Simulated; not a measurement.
# CeAl (Pm-3m): phonon inputs changed

Aim: a phonon run on CeAl (Pm-3m) at the usual settings, then tests of other inputs against it.

Calculated with an electronic-structure code; DFT PBEsol, scalar-relativistic, plane waves, PAW.

In doubt: a part-filled 4f shell, where there is one, can sit in one of many states, so energies may not be the lowest and differences between runs may mislead; derivatives with an open 4f shell can jump between states, which bears on forces and vibrations.

### 1. Starting point

It takes space group Pm-3m (No. 221, cubic). Conventional cell: a = 3.624 Å, b = 3.624 Å, c = 3.624 Å, α = 90.00°, β = 90.00°, γ = 90.00°. Ce has 8 Al at 3.14 Å nearest. Al has 8 Ce at 3.14 Å nearest. Farther neighbours are not listed.

### 2. Zone-centre response

The cell comes from relaxations at this level that are not shown. The zone centre comes first: it holds the modes that light can see, as far as symmetry allows. No field response is asked, since the mesh shows no gap.

input.yaml reads:

```yaml
crystal:
  lattice:
    - [3.6242680739, 0.0, 0.0]
    - [0.0, 3.6242680739, 0.0]
    - [0.0, 0.0, 3.6242680739]
  atoms:
    - { symbol: Ce, position: [0.5, 0.5, 0.5], spin: 0.69 }
    - { symbol: Al, position: [0.0, 0.0, 0.0] }
kpoints:
  mp_grid: { grid: [12, 12, 12] }
hamiltonian:
  xc: pbesol
scf:
  occupations: { method: gaussian, width: 0.15 }
output:
  eigenvalues: true
  populations: true
magnetization:
  spin_polarized: true
phonons:
  method: dfpt
```

Run with:

```console
> dft run input.yaml --threads 8 --pin off --max-ram 14336MiB --backend cpu --events-out ev --progress --plain --runs-dir out
```

Numbers of over 12 decimals in the logs are rounded to 6 here.

What it wrote:

```text
Warning: where an SCF of this run starts from atoms to list the orders of its open shells, Ce (site 0, from 0) starts with 0.97 μB on its 4f shell, in the place of the 0.69 μB that the deck gives it: an open f shell starts with all that it can hold by Hund's first rule. To start from spheres of the given moment, type scf.initial_density.shell_occupations: []
Ce: projections on atomic orbitals take those of the free atom [Kr 4d10] 4f1 5s2 5p6 5d1 6s2, of charge +0.00 (hamiltonian.pseudopotentials.projection_atoms); the dataset's partial waves leave at most 1.4e-5 of an orbital's norm unspanned inside its sphere
band count auto-derived: 18 (N_el = 15.0; filled up to band 8; 12 by the electrons, moments and atoms)
Engine: dft, x86_64-unknown-linux-gnu
Pseudopotentials: kind: paw
Pseudopotential: Ce, paw, valence charge 12, recommended cutoff 420 eV (normal), Ce.paw
Pseudopotential: Al, paw, valence charge 3, recommended cutoff 420 eV (normal), Al.paw
Functional definition: PBEsol
  exchange = pbesol_x
  correlation = pbesol_c
Crystal: 2 atoms, lattice volume = 47.606 Å³
Basis set: ecut = 420 eV, 925 PW (Γ), exchange–correlation on 50×50×50 points (8 copies of the dense FFT grid, shifted against one another)
Bands: 18, of which v1, the nominal top of the filled ones, is band 8 counted from 1 (7 counted from 0)
Symmetry: 48 space group operations
Space group: Pm-3m (ITA 221), of the structure as read, at distance tolerance 3.6e-5 Å
Magnetic group: BNS 221.92 (UNI 1594), of the structure as read, at distance tolerance 3.6e-5 Å
k-points: 84 of 1728
Non-local potential: Ce, projectors of the file, l = 0: 3, l = 1: 2, l = 2: 2, l = 3: 3
Non-local potential: Al, projectors of the file, l = 0: 2, l = 1: 2, l = 2: 1
PAW form: soft (Blöchl's): semilocal exchange-correlation on the pseudo side does not see the compensation charge
PAW frozen core: Ce, regenerated for the run's functional, and the local potential with it (the file was generated under x = pbe(κ = 0.804, μ = 0.219515), c = pbe(β = 0.066725))
PAW frozen core: Al, regenerated for the run's functional, and the local potential with it (the file was generated under x = pbe(κ = 0.804, μ = 0.219515), c = pbe(β = 0.066725))
PAW one-centre angular grid: Ce, 590 points (default); XC on 64 Gauss nodes
PAW one-centre angular grid: Al, 110 points (default); XC on 64 Gauss nodes
Initial density: superposition of atomic densities (chi_scale 0.1, normalization cell)
Starting moments: Σ|m| = 0.69 μB on 1 of 2 sites
Initial wavefunctions: pseudopotential atomic-orbital guess
Functional: x = pbesol(κ = 0.804, μ = 0.123457), c = pbesol(β = 0.046)
SCF 1 converged in 14 iterations: F = -7009.761574 eV  dr2 = 2.40e-9
  greatest PAW one-centre occupation: 0.983 electrons in one spin orbital (limit 2), on the Ce atom at site 0 (counted from 0), in its partial waves of l = 0
a single point of the input's cell can leave the moments in the input for a lower state (scf.lower_state_search): this run first made a single point of its cell. This run's own SCFs start from the density of the state that the single point found, with the moments in the input. The single point stayed on the moments in the input.
k-points: 196 of 1728 (irreducible under 8 space group operations, time reversal used)
Initial density: read from a saved state, or passed on in memory by an earlier SCF of this step, an earlier step, the calling program or the single point that the run made first
Stability of the state it starts from, as read at its close in the collinear treatment: not read negative (Ritz values of 1 − χ₀K, real part plus size of imaginary part, from 0.43 to 0.48, by its mixing steps under the symmetry group of the SCF that read it); its run was given moments
Starting moments: Σ|m| = 0.69 μB on 1 of 2 sites; this step starts from the density that it was given
iter 1 solved again at ethr=3.06e-9 eV; its pass at ethr=3.10e-3 eV (dr2=4.59e-7 eV) is discarded
SCF iter   1: F=—  HF=-7009.761574 eV  |F-HF|=—  |Δ(HF+E_count)|=         —  Δρ=4.76e-7 (↑4.76e-7 ↓1.80e-7)  dr2=1.45e-10  dr2_m=2.65e-11  M=0.751 μB ∫|m|=0.753 μB  β_m=0.65  ethr=3.06e-9  ⟨swp⟩=4.0  Hψ=59954  notcnv=0
preconditioner: auto → none  [metal: Δε(μ)=0.011 eV  Ē_g=10.821 eV  σ=0.150 eV  W_gap=0.04  n_scr=6 (ndim 8)  ℏωp=19.4 eV  f_vac=0.004  D(μ)=6.36/eV (n_scr^D=92)]
SCF iter   2: F=—  HF=-7009.761574 eV  |F-HF|=—  |Δ(HF+E_count)|=   3.32e-8  Δρ=2.65e-7 (↑2.65e-7 ↓1.22e-7)  dr2=3.16e-11  dr2_m=1.33e-11  M=0.751 μB ∫|m|=0.753 μB  β_m=0.54  ethr=1.00e-12  ⟨swp⟩=2.8  Hψ=11534  notcnv=0
SCF iter   3: F=—  HF=-7009.761574 eV  |F-HF|=—  |Δ(HF+E_count)|=  5.82e-11  Δρ=1.53e-7 (↑1.53e-7 ↓7.55e-8)  dr2=6.03e-12  dr2_m=5.00e-12  M=0.751 μB ∫|m|=0.753 μB  β_m=0.60  ethr=1.00e-12  ⟨swp⟩=2.6  Hψ=9864  notcnv=0
SCF iter   4: F=—  HF=-7009.761574 eV  |F-HF|=—  |Δ(HF+E_count)|=  4.00e-11  Δρ=1.14e-7 (↑1.14e-7 ↓4.90e-8)  dr2=3.91e-12  dr2_m=2.35e-12  M=0.751 μB ∫|m|=0.753 μB  β_m=0.75  ethr=1.00e-12  ⟨swp⟩=1.1  Hψ=7129  notcnv=0
SCF iter   5: F=—  HF=-7009.761574 eV  |F-HF|=—  |Δ(HF+E_count)|=  2.09e-11  Δρ=5.50e-8 (↑5.50e-8 ↓1.53e-8)  dr2=1.12e-12  dr2_m=4.51e-13  M=0.751 μB ∫|m|=0.753 μB  β_m=0.87  ethr=1.00e-12  ⟨swp⟩=1.1  Hψ=7307  notcnv=0
SCF iter   6: F=—  HF=-7009.761574 eV  |F-HF|=—  |Δ(HF+E_count)|=  6.37e-12  Δρ=1.86e-8 (↑1.86e-8 ↓9.01e-9)  dr2=1.12e-13  dr2_m=7.77e-14  M=0.751 μB ∫|m|=0.753 μB  β_m=0.94  ethr=1.00e-12  ⟨swp⟩=1.0  Hψ=7056  notcnv=0
SCF iter   7: F=-7009.761574 eV  HF=-7009.761574 eV  |F-HF|=0.00e0  |Δ(HF+E_count)|=  2.73e-12  Δρ=1.43e-8 (↑1.43e-8 ↓2.05e-9)  dr2=1.42e-13  dr2_m=1.80e-14  M=0.751 μB ∫|m|=0.753 μB  ethr=1.00e-12  ⟨swp⟩=3.1  Hψ=22120  notcnv=0
SCF 2 converged in 7 iterations: F = -7009.761574 eV  dr2 = 1.42e-13
DFPT response loops at Γ: preconditioner auto → Kerker (q_TF=auto, 2.251 Å⁻¹) (partly filled bands, converged f_vac=0.004); β = 1.00, the filter's whole step (`scf.mixing.beta` (0.30) is not read by the response loops under this deck's `scf.mixing.preconditioner`; to damp them name `kerker` or `kerker_dos`, under which they read `scf.mixing.beta`, and type it under 1.00, their step now; both keys bind the ground state too); Broyden in place of MSR1
SCF converged after 7 iterations
Magnetization: 0.7514 μB (7.8757 up, 7.1243 down)
Absolute magnetization: 0.7533 μB (∫|ρ↑−ρ↓|, with the PAW one-centre terms)
Spin contamination: 0.0040 ħ² per cell (⟨S²⟩ above its minimum at these occupations)
Per-site moments (μB) at R_I (Å): [(0.630728, 1.294717), (0.022346, 1.294717)]
Free energy (F): -7009.761574 eV
Harris-Foulkes:  -7009.761574 eV  (|F-HF|=0.00e0)
Internal energy: -7009.690043 eV  (E = F + TS)
E sigma→0 (E₀):  -7009.725809 eV
Entropy (-TS):   -0.071530 eV (-35.765 meV/atom)
Fermi energy:    11.536701 eV
--- Per-component energies (eV) ---
  E_band       = -16.076167
  E_kinetic    = 393.777730
  E_local      = -450.729596  (includes V_loc(G=0)·N_el)
  E_nonlocal   = -28.627355
  E_hartree    = 157.748800
  E_xc         = -260.839928
  E_vxc        = -275.918615  (∫ρ·V_xc dr)
  E_paw        = -5844.184168  (= ΣΔE_a)
  E_vpaw       = 29.924080  (= ΣTr[D̂ρ^β])
  E_aug_tail   = -0.000002  (compensation charges beyond the density's cutoff)
  E_ewald      = -977.080959
  E_core_change = 0.245435  (= ΣΔE_core)
  E_smearing   = -0.071530  (= −TS)
  E_closure    = 0.000000  (closes the sum)
  Σ components = -7009.761574   (vs F -7009.761574, Δ=0.00e0)
--- Band table (eV; the first three rows and the last of 392) ---
  k-point 0 ↑: bands = [... 4 lower, 4.4706, 10.2085, 10.2085, 11.6731, 11.6731, 11.6731, 11.8539, 11.8539, ... 6 higher]
  k-point 1 ↑: bands = [... 4 lower, 4.5938, 10.2557, 10.2729, 11.6302, 11.6766, 11.6766, 11.8472, 11.8576, ... 6 higher]
  k-point 2 ↑: bands = [... 4 lower, 4.9413, 10.3434, 10.3926, 11.5347, 11.6881, 11.6881, 11.8257, 11.8680, ... 6 higher]
  k-point 195 ↓: bands = [... 4 lower, 8.5203, 8.5203, 8.5203, 9.2818, 12.2307, 12.2307, 12.2307, 12.3838, ... 6 higher]
--- Phonons (Γ-DFPT): 2 representative perturbations + reference, on 196 of 1728 k-points (Σ response iterations 6) ---
  k mesh reduced under 8 symmetry operations, with k and −k counted as one. Each operation leaves every solved perturbation unchanged. A smaller set is not used because it would not reduce the number of displacements times k-points to solve
  ASR residual: 1.543e-5 → 0.000e0 eV/Å²; symmetrization residual: 4.153e-7 eV/Å²
  ASR residual per site (eV/Å²): 1.34e-5 1.54e-5
  Γ frequencies (cm⁻¹): 0.00 0.00 0.00 222.85 222.85 222.85
  non-analytic LO–TO correction: not included (Born effective charges unavailable; polar crystals: no LO–TO splitting at Γ)
--- Löwdin populations: 2 sites ---
  site symbol       q [e]    m [muB]
     0     Ce     12.0488     0.7356
     1     Al      2.8998     0.0152
  spilling = 0.003429 (of n_electrons = 15.000000)
```

Wall time 12 s (8 threads of Intel Xeon Platinum 8488C (Sapphire Rapids), shared host); peak memory 1.2 GiB; 73 s of CPU time.

The column dr2 measures how far the density is from self-consistency, as an energy; F and HF (Harris–Foulkes) agree once it is small.

This step gave:

```
magnetization                                           : 0.7514 μB
absolute magnetization                                  : 0.7533 μB
site moments                                            : 0.6307, 0.02235 μB
volume per atom                                         : 23.80 Å³
gap on the k-mesh                                       : 0 eV
sum-rule residual before enforcement                    : 1.54e-5 eV/Å²
point group                                             : m-3m
highest optical mode at the zone centre (no LO-TO term) : 222.8 cm⁻¹
lowest optical zone-centre mode                         : 222.8 cm⁻¹
```

Patterns of degenerate modes are one choice out of their space. The modes at Γ (shares of kinetic energy by element, %):

```
mode  frequency (cm⁻¹)  symmetry  Ce %  Al %
   1               0.0  acoustic    84    16
   2               0.0  acoustic    84    16
   3               0.0  acoustic    84    16
   4             222.8       T1u    16    84
   5             222.8       T1u    16    84
   6             222.8       T1u    16    84
```

Displacements in mode 4 (222.8 cm⁻¹), the largest set to 1:
```
Ce1  0.00  0.00 -0.19
Al2  0.00  0.00  1.00
```

Before it was imposed, the acoustic sum rule was missed by 1.5e-5 eV/Å². Small misses are needed for a sound result but don't prove that mesh and cutoff are converged. The lowest optical mode is real, 223 cm⁻¹.

### 3. Phonons on a q mesh

Stability and thermal properties need the whole zone. Linear response on a 4×4×4 q mesh gives force constants as far as a supercell of that size would.

Changes to input.yaml since step 2:

```diff
@@ -21 +21,8 @@
   method: dfpt
+  qmesh: [4, 4, 4]
+  temperatures: { t_max: 1000, t_step: 50 }
+  qpath:
+    path:
+      - [[0.0, 0.0, 0.0], [0.0, 0.5, 0.0], [0.5, 0.5, 0.0], [0.0, 0.0, 0.0], [0.5, 0.5, 0.5], [0.0, 0.5, 0.0]]
+      - [[0.5, 0.5, 0.5], [0.5, 0.5, 0.0]]
+    npoints: 10
```

What it wrote:

```text
[...]
Crystal: 2 atoms, lattice volume = 47.606 Å³
Basis set: ecut = 420 eV, 925 PW (Γ), exchange–correlation on 50×50×50 points (8 copies of the dense FFT grid, shifted against one another)
Bands: 18, of which v1, the nominal top of the filled ones, is band 8 counted from 1 (7 counted from 0)
Symmetry: 48 space group operations
[...]
k-points: 84 of 1728
[...]
Starting moments: Σ|m| = 0.69 μB on 1 of 2 sites
[...]
SCF 1 converged in 14 iterations: F = -7009.761574 eV  dr2 = 2.40e-9
[...]
SCF iter   6: F=-7009.761574 eV  HF=-7009.761574 eV  |F-HF|=1.82e-12  |Δ(HF+E_count)|=  2.73e-12  Δρ=9.48e-8 (↑9.48e-8 ↓1.57e-8)  dr2=5.90e-12  dr2_m=8.03e-13  M=0.751 μB ∫|m|=0.753 μB  ethr=1.00e-12  ⟨swp⟩=3.9  Hψ=10372  notcnv=0
SCF 2 converged in 6 iterations: F = -7009.761574 eV  dr2 = 5.90e-12
[...]
SCF iter   1: F=—  HF=-7009.761574 eV  |F-HF|=—  |Δ(HF+E_count)|=         —  Δρ=2.00e-7 (↑2.00e-7 ↓1.20e-7)  dr2=2.96e-11  dr2_m=2.36e-12  M=0.751 μB ∫|m|=0.753 μB  β_m=0.30  ethr=1.02e-8  ⟨swp⟩=3.5  Hψ=24957  notcnv=0
eigensolver tolerance schedule: the retry pair's looser diagonalisation over-reported the residual by 51521.40 of it (diagonalisation noise at 0.20 of the residual, at the tolerance the schedule requests for it); recorded, not acted on — ethr = c·dr2/N_el stays at c = 1.0e-1
SCF iter   2: F=—  HF=-7009.761574 eV  |F-HF|=—  |Δ(HF+E_count)|=   1.19e-9  Δρ=5.08e-7 (↑5.08e-7 ↓1.11e-7)  dr2=1.92e-10  dr2_m=1.79e-11  M=0.751 μB ∫|m|=0.753 μB  β_m=0.30  ethr=1.00e-12  ⟨swp⟩=3.3  Hψ=5344  notcnv=0
SCF iter   3: F=-7009.761574 eV  HF=-7009.761574 eV  |F-HF|=5.46e-12  |Δ(HF+E_count)|=  1.82e-11  Δρ=4.41e-8 (↑4.41e-8 ↓3.17e-8)  dr2=1.62e-12  dr2_m=1.01e-13  M=0.751 μB ∫|m|=0.753 μB  ethr=1.00e-12  ⟨swp⟩=2.4  Hψ=8409  notcnv=0
SCF 3 converged in 3 iterations: F = -7009.761574 eV  dr2 = 1.62e-12
phonons: the bands overlap, so this run is a metal and interpolates without the dipole-dipole term. If the crystal is really an insulator or semiconductor, its LO-TO splitting is missing
NSCF: frozen V_eff on 84 k-points
[...]
DFPT response loops at q = (0, 0, 0) (fractional): preconditioner auto → Kerker (q_TF=auto, 2.251 Å⁻¹) (partly filled bands, converged f_vac=0.004); β = 1.00, the filter's whole step (`scf.mixing.beta` (0.30) is not read by the response loops under this deck's `scf.mixing.preconditioner`; to damp them name `kerker` or `kerker_dos`, under which they read `scf.mixing.beta`, and type it under 1.00, their step now; both keys bind the ground state too); Broyden in place of MSR1
[...]
SCF converged after 6 iterations
Magnetization: 0.7514 μB (7.8757 up, 7.1243 down)
Absolute magnetization: 0.7533 μB (∫|ρ↑−ρ↓|, with the PAW one-centre terms)
[...]
Per-site moments (μB) at R_I (Å): [(0.630729, 1.294717), (0.022346, 1.294717)]
Free energy (F): -7009.761574 eV
[...]
Internal energy: -7009.690043 eV  (E = F + TS)
E sigma→0 (E₀):  -7009.725809 eV
Entropy (-TS):   -0.071531 eV (-35.765 meV/atom)
Fermi energy:    11.536700 eV
[...]
--- Band table (eV; the first three rows and the last of 168) ---
  k-point 0 ↑: bands = [... 4 lower, 4.4706, 10.2085, 10.2085, 11.6731, 11.6731, 11.6731, 11.8539, 11.8539, ... 6 higher]
  k-point 1 ↑: bands = [... 4 lower, 4.5938, 10.2557, 10.2729, 11.6302, 11.6766, 11.6766, 11.8472, 11.8576, ... 6 higher]
  k-point 2 ↑: bands = [... 4 lower, 4.9413, 10.3434, 10.3926, 11.5347, 11.6881, 11.6881, 11.8257, 11.8680, ... 6 higher]
  k-point 83 ↓: bands = [... 4 lower, 8.5203, 8.5203, 8.5203, 9.2818, 12.2307, 12.2307, 12.2307, 12.3838, ... 6 higher]
--- Phonons (Γ-DFPT): 2 representative perturbations + reference (Σ response iterations 6) ---
  ASR residual: 9.292e-5 → 0.000e0 eV/Å²; symmetrization residual: 1.309e-7 eV/Å²
  ASR residual per site (eV/Å²): 9.29e-5 1.52e-5
  Γ frequencies (cm⁻¹): 0.00 0.00 0.00 222.85 222.85 222.85
--- Phonons (arbitrary-q DFPT): 10 irreducible q on the 4×4×4 mesh ---
  q = [0.0000, 0.0000, 0.0000] (star 1, of the zone-centre solve; hermiticity 6.34e-8, symmetrization 6.25e-13): -0.00 -0.00 0.00 222.85 222.85 222.85
  q = [0.0000, 0.0000, 0.2500] (star 6, 4 solved perturbations in 1848 linear systems a pass and spin channel, the states on 588 of 1728 k-point pairs; hermiticity 1.97e-7, symmetrization 1.82e-13): 62.01 62.01 66.57 219.54 219.54 224.68
[...]
q = [0.0000, 0.2500, -0.5000] (star 12, 6 solved perturbations on 588 of 1728 k-point pairs; hermiticity 2.82e-7, symmetrization 2.96e-14): 48.11 68.23 70.97 221.53 235.33 237.40
[...]
sum rule: each row above includes the acoustic sum rule's correction from the zone centre's row sums; it moved no ω² by more than (0.42 cm⁻¹)²
  mesh force constants: q→R imaginary residual 4.83e-18; ASR residual 9.292e-5 → 0.000e0 eV/Å²; symmetrization residual 4.441e-15 eV/Å²
  interpolated dispersion: 62 rows × 6 modes
  density of states and harmonic sums: on the 20×20×20 q-mesh, interpolated from the force constants of a 4×4×4 supercell (no non-analytic term)
  largest difference from the sums on the solved wave vectors: F 1.61e-2 eV, S 2.29e-5 and C_V 8.18e-6 eV/K
  zero-point energy: 0.054403 eV/cell   skipped modes (ω ≤ 0): 79, of them read as no rigid motion or as one in doubt: 76 (2.483e-1 modes/cell left out, lowest -44.38 cm⁻¹)   left out of the sums: 4.14e-2 of the cell's modes: C_V's classical limit lies that fraction below 3 k_B per atom; for a crystal, a wire or a layer, F and S can be off by more, and a phonons.interpolated_qmesh denser along its periods is the remedy for the sampling
--- Löwdin populations: 2 sites ---
  site symbol       q [e]    m [muB]
     0     Ce     12.0488     0.7356
     1     Al      2.8998     0.0152
  spilling = 0.003429 (of n_electrons = 15.000000)
```

Elapsed: 4 min, on 8 threads; peak memory 4 GiB; 29 min of CPU time.

Numbers from this step:

| Property | Result |
| --- | --- |
| sum-rule residual before enforcement | 9.29e-5 eV/Å² |
| lowest frequency on the path | -44.38 cm⁻¹ |
| highest frequency on the path or at a solved wavevector | 250.1 cm⁻¹ |
| lowest mode on the q mesh (acoustic modes at Γ apart) | -44.38 cm⁻¹ |

Frequencies (cm⁻¹) solved at each irreducible wavevector; negative means imaginary. Frequencies by wavevector, by row:

```
q in reciprocal lattice units  star  mode 1  mode 2  mode 3  mode 4  mode 5  mode 6
                        0 0 0     1       0       0       0   222.8   222.8   222.8
                     0 0 0.25     6      62      62    66.6   219.5   219.5   224.7
                     0 0 -0.5     3    85.1    85.1     111   216.2   216.2   223.4
                  0 0.25 0.25    12   -32.1    65.5    93.9   220.3   222.4   236.1
                  0 0.25 -0.5    12    48.1    68.2      71   221.5   235.3   237.4
                  0 -0.5 -0.5     3   -44.4   -44.4    59.8   227.6   250.1   250.1
               0.25 0.25 0.25     8    65.1    65.1    66.6   229.1   229.1   232.7
               0.25 0.25 -0.5    12     4.9    76.6   102.9   220.3   237.8   243.9
               0.25 -0.5 -0.5     6      77      77    96.5     230   243.4   243.4
               -0.5 -0.5 -0.5     1     122     122     122   232.5   232.5   232.5
```

Symmetry leaves 10 wavevectors to solve. The lowest mode among them, the acoustic zeros apart, lies at q = (0, -0.5, -0.5) and is imaginary, 44.4i cm⁻¹, so the energy falls along it.

[end of part 1 of 2]

[Logs are printed without paths, hosts, clocks, repeated set-up lines and the standing remarks that a program may print on its own settings, such as how far it seeks lower states.]

[Hosts, paths, dates, database ids (printed as entryN), source tags and the programs' standing remarks are cut or masked in the printed files.]
